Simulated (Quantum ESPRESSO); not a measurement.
# Near-edge structure at the Al K edge of DyAlO3 (Pm-3m), part 2 of 2

Aim: the near-edge shape at the Al K edge of DyAlO3 (Pm-3m), and what the core hole does to it.

Quantum ESPRESSO 7.5; X-ray absorption near-edge structure, plane-wave PAW LDA, one-electron final states by a Lanczos continued fraction.

So far. Step 8 (Spectrum with FCH, Al atom 2): Main maxima below 24 eV (height): 8.2 eV (4.90), 12.8 eV (1.18), 16.4 eV (0.91) and 23.6 eV (0.82).  Step 8 (Spectrum with FCH, Al atom 2): The hole costs E(hole) − E(ground) = 1550.99 eV, and the lowest empty level of the hole cell lies at 14.31 eV, which puts the zero at 1565.31 eV. One term is added: -13.88 eV, since the hole is spin-paired here and a spin-polarised one costs that much less in the free atom (computed apart). The photon energy is then 1551.43 eV.

## (14) Excitation energy, Al atom 2

With the excited electron kept in the cell the system stays neutral, and the energy difference is an excitation energy by itself. In a small cell that electron takes up a good share of the lowest empty band, or all of one, which shifts the value from the true onset.

The total-energy difference is 1566.40 eV. With the free-atom term of -13.88 eV for this edge, the photon energy is 1552.52 eV.

## (15) Cell without a hole, the energy reference

The cell changes for the next run, so it gets a reference energy of its own.

The input, scf.in:

```
&control
   calculation='scf', prefix='x', pseudo_dir='../pp', outdir='tmp', tprnfor=.true.
/
&system
   ibrav=0, nat=5, ntyp=3, nbnd=20
   ecutwfc=47, ecutrho=360
   occupations='fixed'
/
&electrons
   conv_thr=5.0e-08, electron_maxstep=120
   mixing_beta=0.5
/
ATOMIC_SPECIES
Dy 1.0 Dy.lda-spdn-kjpaw.UPF
Al 1.0 Al.lda-nl-kjpaw.UPF
O 1.0 O.lda-n-kjpaw.UPF
CELL_PARAMETERS angstrom
  3.71124700 0.00000000 0.00000000
  0.00000000 3.71124700 0.00000000
  0.00000000 0.00000000 3.71124700
ATOMIC_POSITIONS crystal
Dy   0.00000000 0.00000000 0.00000000
Al   0.50000000 0.50000000 0.50000000
O    0.00000000 0.50000000 0.50000000
O    0.50000000 0.00000000 0.50000000
O    0.50000000 0.50000000 0.00000000
K_POINTS automatic
5 5 5 0 0 0
```

Launch:

```
> OMP_NUM_THREADS=1 mpirun --oversubscribe --bind-to none -np 4 pw.x -nk 4 -in scf.in > scf.out
```

It took 3.9 s on 4 MPI ranks of Intel Xeon 6975P-C (Granite Rapids), shared host; peak memory 0.1 GiB.

## (16) Cell with FCH, Al atom 2

A smaller cell brings the holes closer; here they are 3.7 Å apart.

Changed against the first core-hole run: supercell atoms from 10 to 5.

scf.in, as its differences from that of step 15:

```diff
@@ -7,2 +7,3 @@
    occupations='fixed'
+   tot_charge=1
 /
@@ -14,3 +15,3 @@
 Dy 1.0 Dy.lda-spdn-kjpaw.UPF
-Al 1.0 Al.lda-nl-kjpaw.UPF
+Al0 1.0 Al.lda-nl-kjpaw-1sch.UPF
 O 1.0 O.lda-n-kjpaw.UPF
@@ -22,3 +23,3 @@
 Dy   0.00000000 0.00000000 0.00000000
-Al   0.50000000 0.50000000 0.50000000
+Al0  0.50000000 0.50000000 0.50000000
 O    0.00000000 0.50000000 0.50000000
```

It took 4.2 s on 4 MPI ranks; peak memory 0.1 GiB; 15 s of CPU time.

## (17) Spectrum with FCH, Al atom 2

Changed against the first core-hole run: supercell atoms from 10 to 5.

The input, xspectra.in:

```
&input_xspectra
   calculation='xanes_dipole', edge='K'
   prefix='x', outdir='tmp', xiabs=2, xe0=12.7975
   xonly_plot=.false., x_save_file='xanes.sav'
   xniter=3000, xcheck_conv=20, xerror=0.005
   xcoordcrys=.false., xepsilon(1)=1, xepsilon(2)=0, xepsilon(3)=0
/
&plot
   xnepoint=413, xemin=-10, xemax=45, terminator=.true., cut_occ_states=.true.
   xgamma=0.4
/
&pseudos
   filecore='../Al.wfc'
/
&cut_occ
   cut_desmooth=0.1, cut_stepl=0.05, cut_stepu=0.05, cut_ierror=1e-5
/
6 6 6 0 0 0
```

Launch:

```
> OMP_NUM_THREADS=1 mpirun --oversubscribe --bind-to none -np 4 xspectra.x -nk 4 -in xspectra.in > xspectra.out
```

The job ended after 8.8 s (4 MPI ranks; peak memory 0.09 GiB).

These settings depart from the first run's and aren't meant as converged.

Against the first run the r.m.s. difference is 43 %. The highest intensity below 16 eV goes from 8.2 eV (4.90) to 8.2 eV (2.67).

```csv
E (eV),first run,this run
-2.0,0.02,0.03
-0.5,0.03,0.05
1.0,0.06,0.13
2.5,0.15,0.49
4.0,0.26,0.66
5.5,0.83,0.93
7.0,2.31,2.05
8.5,4.45,2.43
10.0,0.96,1.97
11.5,0.82,2.15
13.0,1.06,0.40
14.5,0.60,0.54
16.0,0.83,0.82
17.5,0.75,0.64
19.0,0.58,0.50
20.5,0.36,0.46
22.0,0.51,0.69
23.5,0.81,0.61
25.0,0.48,0.48
26.5,0.54,0.97
28.0,0.74,0.73
29.5,0.58,0.39
31.0,0.57,0.45
```

## (18) With and without the hole

Both curves are counted from their own zero, so only the shift of weight within the empty states shows.

```csv
E (eV),no hole,FCH
-2.0,0.02,0.02
-1.0,0.02,0.03
0.0,0.02,0.04
1.0,0.03,0.06
2.0,0.04,0.11
3.0,0.06,0.18
4.0,0.07,0.26
5.0,0.08,0.44
6.0,0.15,1.43
7.0,0.32,2.31
8.0,0.76,4.70
9.0,0.93,2.30
10.0,1.98,0.96
11.0,1.96,0.85
12.0,2.10,1.05
13.0,2.07,1.06
14.0,2.42,0.51
15.0,1.22,0.57
16.0,1.15,0.83
17.0,1.43,0.84
18.0,1.77,0.81
19.0,1.30,0.58
20.0,1.06,0.38
21.0,0.88,0.41
22.0,0.72,0.51
23.0,0.69,0.72
24.0,1.00,0.72
25.0,1.39,0.48
26.0,0.91,0.56
27.0,0.81,0.54
28.0,0.73,0.74
29.0,0.67,0.66
30.0,1.07,0.50
31.0,0.82,0.57
32.0,1.10,0.60
```

With each curve scaled to its own mean, the area from −2 to 6 eV with the hole is 1.7 against 0.4, and the centre of weight from −1 to 20 eV moves by -3.2 eV: the hole pulls the absorber's empty states down.

## (19) What came out

```json
{
 "absorber and edge": "Al K, atom 2 of the ground-state input (counted from 1)",
 "surroundings": "6 O at 1.86 Å (octahedral, site symmetry m-3m)",
 "highest intensity below 16 eV": "8.2 eV above the zero, height 4.90",
 "photon energy of the zero, with the added terms": "1551.4 eV (raw 1565.3 eV; LDA puts this hole about 7 eV below PBE, itself good to a few eV)"
}
```

The Al K edge of atom 2, with 6 O at 1.86 Å (octahedral, site symmetry m-3m), has its highest intensity of the first 16 eV at 8.2 eV above the zero, near 1560 eV in photon energy (LDA puts this hole about 7 eV below PBE, itself good to a few eV), 4.9 times the mean level of the first 20 eV (Lorentzian half width 0.4 eV). With each curve scaled to its own mean, the area from −2 to 6 eV with the hole is 1.7 against 0.4, and the centre of weight from −1 to 20 eV moves by -3.2 eV: the hole pulls the absorber's empty states down. The neutral-cell energy lies +1.1 eV from the charged-cell zero, a gap made of the charged-cell error and of where the added electron settles. A cell with holes 3.7 Å apart changes the curve by 43 % r.m.s. (42 % after the best shift). The run has no spin polarisation, although Dy can carry a moment. Lanthanide 4f electrons are frozen in the core. The holes are only 5.2 Å apart, so the shape is probably not converged with cell size; no larger cell was run here. Lifetime broadening is put in by hand, and intensities beyond about 20 eV depend on it and on the partial waves; weight that the partial waves miss at high energy is lost. The structure is a computed Materials Project entry and may be a hypothetical form.

[Logs are printed without paths, hosts, clocks, repeated set-up lines and the standing remarks that a program may print on its own settings, such as how far it seeks lower states.]

[Hosts, paths, dates, database ids (printed as entryN), source tags and the programs' standing remarks are cut or masked in the printed files.]

[Lists of maxima count a maximum above −3 eV only where it reaches 4 % of the highest in the window and stands out from its surroundings by 2 % of it (1.5 % where it reaches 55 %); shoulders and weaker maxima are passed over, and of the rest the first, up to two pre-edge ones and the few strongest are named.]
